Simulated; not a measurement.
# Quasiparticle gap of NaNbO3 (R-3)

Wanted: the gap of NaNbO3 (R-3) with a many-body correction, and the time that it takes.

Program: an electronic-structure code. Level of theory: LDA, then G0W0 on it, plane waves, PAW. Results are calculated unless marked as measured.

## 1. The structure

Symmetry: R-3, No. 148, trigonal system. The conventional cell has a = 5.335 Å, b = 5.335 Å, c = 15.611 Å, α = 90.00°, β = 90.00°, γ = 120.00°. Nearest to Na lie 6 O at 2.37 to 2.46 Å. Nearest to Nb lie 6 O at 1.89 to 2.11 Å. Nearest to O lie 2 Nb at 1.89 to 2.11 Å and 2 Na at 2.37 to 2.46 Å. Farther neighbours and most contacts between anions are not listed.

Coordinates:

```cif
data_structure
_symmetry_space_group_name_H-M 'P 1'
_symmetry_Int_Tables_number 1
_cell_length_a 6.0469
_cell_length_b 6.0469
_cell_length_c 6.0469
_cell_angle_alpha 52.352
_cell_angle_beta 52.352
_cell_angle_gamma 52.352
_cell_volume 128.27
loop_
_atom_site_label
_atom_site_type_symbol
_atom_site_fract_x
_atom_site_fract_y
_atom_site_fract_z
_atom_site_occupancy
Na1 Na 0.35824 0.35824 0.35824 1
Na2 Na 0.64176 0.64176 0.64176 1
Nb3 Nb 0.14957 0.14957 0.14957 1
Nb4 Nb 0.85043 0.85043 0.85043 1
O5 O 0.55986 0.97131 0.18322 1
O6 O 0.18322 0.55986 0.97131 1
O7 O 0.97131 0.18322 0.55986 1
O8 O 0.44014 0.02869 0.81678 1
O9 O 0.81678 0.44014 0.02869 1
O10 O 0.02869 0.81678 0.44014 1
```

Geometry: measured cell, ions relaxed with LDA. The runs that relaxed it are not among those shown. The default PAW set here is soft_2. Its files were made with PBE.

## 2. The LDA band structure

Levels along a band path and on the mesh show where this functional puts the band edges.

This step: DFT, LDA, plane waves, PAW.

Contents of input.yaml:

```yaml
crystal:
  lattice:
    - [2.6675, 1.5400818431, 5.2036666667]
    - [-2.6675, 1.5400818431, 5.2036666667]
    - [0.0, -3.0801636861, 5.2036666667]
  atoms:
    - { symbol: Na, position: [0.3582440726, 0.3582440726, 0.3582440726] }
    - { symbol: Na, position: [0.6417559274, 0.6417559274, 0.6417559274] }
    - { symbol: Nb, position: [0.149572231, 0.149572231, 0.149572231] }
    - { symbol: Nb, position: [0.850427769, 0.850427769, 0.850427769] }
    - { symbol: O, position: [0.5598637174, 0.9713129731, 0.1832226027] }
    - { symbol: O, position: [0.1832226027, 0.5598637174, 0.9713129731] }
    - { symbol: O, position: [0.9713129731, 0.1832226027, 0.5598637174] }
    - { symbol: O, position: [0.4401362826, 0.0286870269, 0.8167773973] }
    - { symbol: O, position: [0.8167773973, 0.4401362826, 0.0286870269] }
    - { symbol: O, position: [0.0286870269, 0.8167773973, 0.4401362826] }
kpoints:
  mp_grid: { grid: [6, 6, 6] }
  band_path:
    path:
      - [[0.0, 0.0, 0.0], [-0.5, -0.5, -0.5], [-0.2250619, -0.7749381, -0.5]]
      - [[0.2250619, -0.5, -0.2250619], [0.0, -0.5, 0.0], [0.0, 0.0, 0.0], [0.36253095, -0.36253095, 0.0]]
      - [[0.0, -0.63746905, -0.36253095], [0.0, -0.5, -0.5], [0.0, 0.0, 0.0]]
    npoints: 10
hamiltonian:
  xc: lda
scf:
  occupations: { method: fermi_dirac, width: 0.02 }
  n_extra_bands: 7
output:
  eigenvalues: true
  write_density: true
  write_potential: true
  elf: true
  volumetric_format: npy
```

Launch:

```bash
dft run input.yaml --threads 3 --pin off --max-ram 92160MiB --backend cuda --events-out ev --progress --plain --runs-dir out --devices 1 --max-vram 13GiB
```

Numbers of over 12 decimals in the logs are rounded to 6 here.

The log of the run:

```text
scf.n_extra_bands = 7 over 40 filled bands (N_el = 80.0): the run solves 47 bands
GPUs: using 1 of 1 available (devices: 1).
Engine: dft, x86_64-unknown-linux-gnu
Pseudopotentials: kind: paw
Pseudopotential: Na, paw, valence charge 9, recommended cutoff 420 eV (normal), Na.paw
Pseudopotential: Nb, paw, valence charge 13, recommended cutoff 420 eV (normal), Nb.paw
Pseudopotential: O, paw, valence charge 6, recommended cutoff 420 eV (normal), O.paw
Functional definition: SPW92
  exchange = slater_x
  correlation = pw_c
device memory: the entry about to start is reckoned to put 4.8 GiB on a device that reports 55.1 GiB free (of which the cap on the GPU budget leaves the run 13.0 GiB)
GPU FFT provider: cuFFT
GPU libraries: cuBLAS 13.8.2, cuFFT 12.4.0, cuSOLVER 12.3.4
Crystal: 10 atoms, lattice volume = 128.265 Å³
Basis set: ecut = 420 eV, 2489 PW (Γ)
Bands: 47, of which v1, the nominal top of the filled ones, is band 40 counted from 1 (39 counted from 0)
Symmetry: 6 space group operations
Space group: R-3 (ITA 148), of the structure as read, at distance tolerance 5.0e-5 Å
k-points: 40 of 216
Non-local potential: Na, projectors of the file, l = 0: 3, l = 1: 2, l = 2: 1
Non-local potential: Nb, projectors of the file, l = 0: 3, l = 1: 2, l = 2: 2, l = 3: 1
Non-local potential: O, projectors of the file, l = 0: 2, l = 1: 2, l = 2: 1
PAW form: soft (Blöchl's): semilocal exchange-correlation on the pseudo side does not see the compensation charge
PAW frozen core: Na, regenerated for the run's functional, and the local potential with it (the file was generated under x = pbe(κ = 0.804, μ = 0.219515), c = pbe(β = 0.066725))
PAW frozen core: Nb, regenerated for the run's functional, and the local potential with it (the file was generated under x = pbe(κ = 0.804, μ = 0.219515), c = pbe(β = 0.066725))
PAW frozen core: O, regenerated for the run's functional, and the local potential with it (the file was generated under x = pbe(κ = 0.804, μ = 0.219515), c = pbe(β = 0.066725))
PAW one-centre angular grid: Na, 110 points (default); XC on 64 Gauss nodes
PAW one-centre angular grid: Nb, 590 points (default); XC on 64 Gauss nodes
PAW one-centre angular grid: O, 110 points (default); XC on 64 Gauss nodes
Initial density: superposition of atomic densities (neutral atoms: chi_scale 0, normalization atom), corrected by the library's trained network
Initial wavefunctions: pseudopotential atomic-orbital guess
GPU buffer pool allocated for 91125 grid points (all kernels)
GPU transforms: local potential and band sums: pruned to the plane-wave sphere, on 45×45×45
Functional: x = slater, c = lda
SCF iter   1: F=—  HF=-15160.514615 eV  |F-HF|=—  |Δ(HF+E_count)|=         —  Δρ=1.87e-2  dr2=4.02e-1  ethr=1.77e-3  ⟨swp⟩=6.0  Hψ=6918  notcnv=0
preconditioner: auto → Resta (q_TF=auto, 2.522 Å⁻¹)  ε∞=4.6  [insulator: Δε(μ)=3.903 eV  Ē_g=13.327 eV  σ=0.020 eV  W_gap=1.00  n_scr=34 (ndim 8)  ℏωp=25.4 eV  f_vac=0.115  D(μ)=0.00/eV (n_scr^D=0)  ε∞_Penn≈4.6]
SCF iter   2: F=—  HF=-15160.430899 eV  |F-HF|=—  |Δ(HF+E_count)|=   8.37e-2  Δρ=7.12e-3  dr2=5.90e-2  ethr=5.03e-4  ⟨swp⟩=2.0  Hψ=3168  notcnv=0  defer=40
SCF iter   3: F=—  HF=-15160.419710 eV  |F-HF|=—  |Δ(HF+E_count)|=   1.12e-2  Δρ=2.68e-3  dr2=8.49e-3  ethr=7.38e-5  ⟨swp⟩=2.0  Hψ=2796  notcnv=0  defer=40
SCF iter   4: F=—  HF=-15160.417426 eV  |F-HF|=—  |Δ(HF+E_count)|=   2.28e-3  Δρ=5.72e-4  dr2=4.66e-4  ethr=1.06e-5  ⟨swp⟩=2.0  Hψ=2800  notcnv=0  defer=40
SCF iter   5: F=—  HF=-15160.417306 eV  |F-HF|=—  |Δ(HF+E_count)|=   1.20e-4  Δρ=1.48e-4  dr2=3.36e-5  ethr=5.83e-7  ⟨swp⟩=2.8  Hψ=3467  notcnv=0  defer=40
SCF iter   6: F=—  HF=-15160.417384 eV  |F-HF|=—  |Δ(HF+E_count)|=   7.81e-5  Δρ=3.98e-5  dr2=2.23e-6  ethr=4.19e-8  ⟨swp⟩=2.1  Hψ=2657  notcnv=0  defer=40
SCF iter   7: F=-15160.417384 eV  HF=-15160.417384 eV  |F-HF|=6.66e-9  |Δ(HF+E_count)|=   9.43e-8  Δρ=5.54e-6  dr2=3.61e-8  ethr=1.25e-10  ⟨swp⟩=7.1  Hψ=6193  notcnv=0
SCF 1 converged in 7 iterations: F = -15160.417384 eV  dr2 = 3.61e-8
  greatest PAW one-centre occupation: 0.999 electrons in one spin orbital (limit 2), on the Na atom at site 0 (counted from 0), in its partial waves of l = 0
device memory: the entry about to start is reckoned to put 3.4 GiB on a device that reports 53.7 GiB free (of which the cap on the GPU budget leaves the run 13.0 GiB)
NSCF: frozen V_eff on 73 k-points
SCF converged after 7 iterations
Free energy (F): -15160.417384 eV
Harris-Foulkes:  -15160.417384 eV  (|F-HF|=6.66e-9)
Internal energy: -15160.417384 eV  (E = F + TS)
E sigma→0 (E₀):  -15160.417384 eV
Fermi energy:    7.600426 eV
--- Per-component energies (eV) ---
  E_band       = -816.339039
  E_kinetic    = 2077.834396
  E_local      = -6810.775025  (includes V_loc(G=0)·N_el)
  E_nonlocal   = 770.927090
  E_hartree    = 2374.898853
  E_xc         = -861.251735
  E_vxc        = -1085.266836  (∫ρ·V_xc dr)
  E_paw        = -7298.685346  (= ΣΔE_a)
  E_vpaw       = -518.867404  (= ΣTr[D̂ρ^β])
  E_aug_tail   = 0.014990  (compensation charges beyond the density's cutoff)
  E_ewald      = -5415.095306
  E_core_change = 1.714698  (= ΣΔE_core)
  E_smearing   = -0.000000  (= −TS)
  E_closure    = 0.000000  (closes the sum)
  Σ components = -15160.417384   (vs F -15160.417384, Δ=0.00e0)
--- Band table (eV; the first three rows and the last of 40) ---
  k-point 0: bands = [... 36 lower, 5.1226, 5.3739, 5.3739, 5.4291, 10.1655, 10.1669, 10.5515, 10.5515, ... 3 higher]
  k-point 1: bands = [... 36 lower, 5.1169, 5.2635, 5.3854, 5.4775, 10.0110, 10.1127, 10.3892, 10.5003, ... 3 higher]
  k-point 2: bands = [... 36 lower, 5.1053, 5.2453, 5.3804, 5.4761, 9.8112, 9.9581, 10.2755, 10.4715, ... 3 higher]
  k-point 39: bands = [... 36 lower, 5.1397, 5.4091, 5.4153, 5.4153, 9.9622, 10.4434, 10.5494, 10.5494, ... 3 higher]
```

It took 7 s on 1 × NVIDIA H100 80GB HBM3 (shared by 6 runs) with 3 threads of AMD EPYC 7R13 (Zen 3), shared host; peak memory 1 GiB; 8.8 s of CPU time.

Numbers from this step:

- filled bands: 40
- gap: 4.113 eV
- valence top at: k = (0.167, -0.500, -0.500)
- conduction bottom at: F
- least direct gap: 4.129 eV

Over mesh and path the gap is 4.113 eV, from k = (0.167, -0.500, -0.500) to k = (0.000, -0.500, -0.500). The least direct gap found is 4.129 eV, at k = (0.000, -0.500, -0.500).

Electronic bands along the path, in eV, zero at the top of the highest nominally filled band:

```tsv
point	band 37	band 38	band 39	band 40	band 41	band 42	band 43	band 44
Γ	-0.41	-0.16	-0.16	-0.10	4.63	4.64	5.02	5.02
halfway	-0.42	-0.13	-0.12	-0.12	4.47	4.84	5.01	5.01
T	-0.39	-0.12	-0.12	-0.12	4.43	4.91	5.02	5.02
halfway	-0.44	-0.24	-0.18	-0.08	4.44	4.59	4.78	5.06
H2	-0.47	-0.34	-0.23	-0.09	4.32	4.40	4.60	5.18
jump to H0	-0.47	-0.34	-0.23	-0.09	4.32	4.40	4.60	5.18
halfway	-0.50	-0.33	-0.19	-0.04	4.30	4.44	4.48	5.12
L	-0.39	-0.29	-0.15	-0.02	4.18	4.45	4.62	4.93
halfway	-0.42	-0.31	-0.13	-0.07	4.37	4.49	4.80	4.95
Γ	-0.41	-0.16	-0.16	-0.10	4.63	4.64	5.02	5.02
halfway	-0.40	-0.30	-0.15	-0.10	4.29	4.52	4.59	5.10
S0	-0.55	-0.33	-0.16	-0.10	4.31	4.41	4.56	5.22
jump to S2	-0.55	-0.33	-0.16	-0.10	4.31	4.41	4.56	5.22
halfway	-0.41	-0.34	-0.09	-0.07	4.18	4.48	4.68	5.09
F	-0.40	-0.30	-0.08	-0.02	4.11	4.54	4.73	5.00
halfway	-0.55	-0.26	-0.14	-0.05	4.29	4.62	4.79	4.97
Γ	-0.41	-0.16	-0.16	-0.10	4.63	4.64	5.02	5.02
```

ELF in the ac plane of the conventional cell at fractional y = 0.012, with atoms of Na and Nb and O within 0.2 Å of it. It is the smooth field of the valence electrons, not physical close to the nuclei.

Ten even steps from '0' (0.00) to '9' (0.81), each cell a mean:
```
000000002455310
111110038999831
763110038999647
586112113665377
764588731011146
127989961001111
015999840000000
541233100000024
464000135652056
541001589898214
000001588699510
000012235665200
001478864210000
002798698400000
551389997200035
463024431000056
320000002465313
001110027999951
111211038988952
773122113675367
585588731111277
644988972012235
015899961001110
001234210000000
```
Columns run along a (5.3 Å), rows up along c (15.6 Å), edges of the conventional cell, whose origin can differ from the input's. Atoms in or near the plane, at fractional coordinates: Na at (0.00, 0.64), Na at (0.00, 0.36), Nb at (0.00, 0.85), Nb at (0.00, 0.15), O at (0.39, 0.43), O at (0.73, 0.24), O at (0.61, 0.57).

Valence density in the ac plane of the conventional cell at fractional y = 0.012, with atoms of Na and Nb and O within 0.2 Å of it. It is the smooth field of the valence electrons, not physical close to the nuclei.

Values in e/Å³, 24 rows by 15 columns, each cell a mean:
```
 0  0  0  0  0  0  0  0  0  0  0  0  0  0  0
 0  0  0  0  0  0  0  0  0  1  2  2  1  0  0
 3  2  1  0  0  0  0  0  1  2  3  3  1  1  2
 5  4  2  0  0  0  0  0  0  0  1  1  1  3  5
 3  2  1  1  1  1  0  0  0  0  0  0  0  1  2
 0  0  1  2  5  3  1  0  0  0  0  0  0  0  0
 0  0  0  1  2  1  0  0  0  0  0  0  0  0  0
 3  1  0  0  0  0  0  0  0  0  0  0  0  0  2
15  6  1  0  0  0  0  0  0  0  0  0  0  2 10
 2  1  0  0  0  0  0  1  3  4  2  1  0  0  2
 0  0  0  0  0  0  0  1  4  6  3  1  0  0  0
 0  0  0  0  0  0  0  0  1  1  1  0  0  0  0
 0  0  0  0  0  1  2  1  0  0  0  0  0  0  0
 0  0  0  0  2  5  6  3  1  0  0  0  0  0  0
 6  2  0  0  1  2  2  1  0  0  0  0  0  1  4
14  6  1  0  0  0  0  0  0  0  0  0  0  1  9
 1  0  0  0  0  0  0  0  0  0  0  0  0  0  1
 0  0  0  0  0  0  0  0  0  1  3  3  1  0  0
 0  0  0  0  0  0  0  0  1  2  5  4  2  1  0
 4  3  1  0  0  0  0  0  0  0  1  1  1  2  3
 5  4  2  1  1  1  1  0  0  0  0  0  1  2  5
 2  1  1  2  5  5  2  0  0  0  0  0  0  1  1
 0  0  0  1  2  2  1  0  0  0  0  0  0  0  0
 0  0  0  0  0  0  0  0  0  0  0  0  0  0  0
```
Columns run along a (5.3 Å), rows up along c (15.6 Å), edges of the conventional cell, whose origin can differ from the input's. Atoms in or near the plane, at fractional coordinates: Na at (0.00, 0.64), Na at (0.00, 0.36), Nb at (0.00, 0.85), Nb at (0.00, 0.15), O at (0.39, 0.43), O at (0.73, 0.24), O at (0.61, 0.57).

(Part 1 of 2 ends here.)

[Paths, hosts, dates, memory and timing lines, banners, echoed tables and standing remarks are left out of the program output.]

[Logs are printed without paths, hosts, clocks, repeated set-up lines and the standing remarks that a program may print on its own settings, such as how far it seeks lower states.]

[Runs of the session that timed out or met a known fault of the program may be left out.]

[Cells called generated may have been cut or substituted from an entry of the Crystallography Open Database or the Materials Project.]

[Hosts, paths, dates, database ids (printed as entryN), source tags and the programs' standing remarks are cut or masked in the printed files.]

[Where an RPA ε∞ is given, it is that of the G0W0 mesh and is not shown converged in it. Names of k-points follow the symmetry that the program found, which can be lower than the space group named. Band edges on a path are those of the sampled points; other points can move an edge, and change direct to indirect where valleys lie close.]

[Hybrid gaps are those of their k-mesh and are not shown converged in it.]
